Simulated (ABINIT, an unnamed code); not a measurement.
Two runs on CO2 (Cmce).

```xyz
6
Lattice="2.6359 -2.3874 0.0000 2.6359 2.3874 0.0000 0.0000 0.0000 6.5872" Properties=species:S:1:pos:R:3 pbc="T T T"
C     0.0000    0.0000    0.0000
C     2.6359    0.0000    3.2936
O     2.6359   -1.4635    5.8747
O     2.6359    1.4635    0.7124
O     2.6359   -0.9239    2.5811
O     2.6359    0.9239    4.0060
```

The cell and positions are those that the Materials Project relaxed with its own functionals (PBE, PBE+U or r2SCAN), kept fixed.

The first (ABINIT, G0W0 on PBEsol, norm-conserving files, 4×4×2 mesh, 171 bands, screening to 141.5 eV, Godby-Needs plasmon pole) moved the gap on the mesh from 6.58 eV to 10.20 eV.

**Question.** What gap does the second give (unnamed code, G0W0 on PBEsol, PAW, 4×4×2 mesh, 171 bands, screening to 141.5 eV, contour deformation)?

10.21 eV, that is +0.02 eV from the first. The starting gaps already differ by −0.03 eV, and the corrections by +0.05 eV.

In the G0W0 run levels were corrected at 2 k points alone, so a gap called «on the mesh» is the least over those, and an edge elsewhere would be missed.

The 4×4×2 mesh is coarse for this cell (its supercell is 13 Å along the shortest edge). The RPA ε∞ on it, from the PBEsol start, is 1.70, 1.99 and 2.16; such meshes misread the long-range screening, most where the gap is narrow.

Measured cost of this study's runs, whether or not they are used above (PBEsol, CO2, 6 atoms), on shared hosts:

| program | run | k-mesh | cutoff | bands | empty bands | screening cutoff | frequencies | hardware | wall time |
| --- | --- | --- | --- | --- | --- | --- | --- | --- | --- |
| unnamed code | G0W0 | 4×4×2 | 420 eV | – | 155 | 141.5 eV | contour deformation | 8 threads of Arm Neoverse N1 | 22 s |

Each time is that of one step. Some steps read the files of earlier runs, which need not all be listed here.

[Paths, hosts, dates, memory and timing lines, banners, echoed tables and standing remarks are left out of the program output.]

[Logs are printed without paths, hosts, clocks, repeated set-up lines and the standing remarks that a program may print on its own settings, such as how far it seeks lower states.]

[Runs of the session that timed out or met a known fault of the program may be left out.]

[Hosts, paths, dates, database ids (printed as entryN), source tags and the programs' standing remarks are cut or masked in the printed files.]

[G0W0 gaps are taken among the corrected bands and points alone; a level outside them can change the order at an edge.]

[Where the unnamed code stands beside ABINIT at settings called matched, ABINIT's density can come from a denser mesh and the files from another edition; pairs whose starting gaps differed by over 0.03 eV were left out, so agreement reads better than it is.]
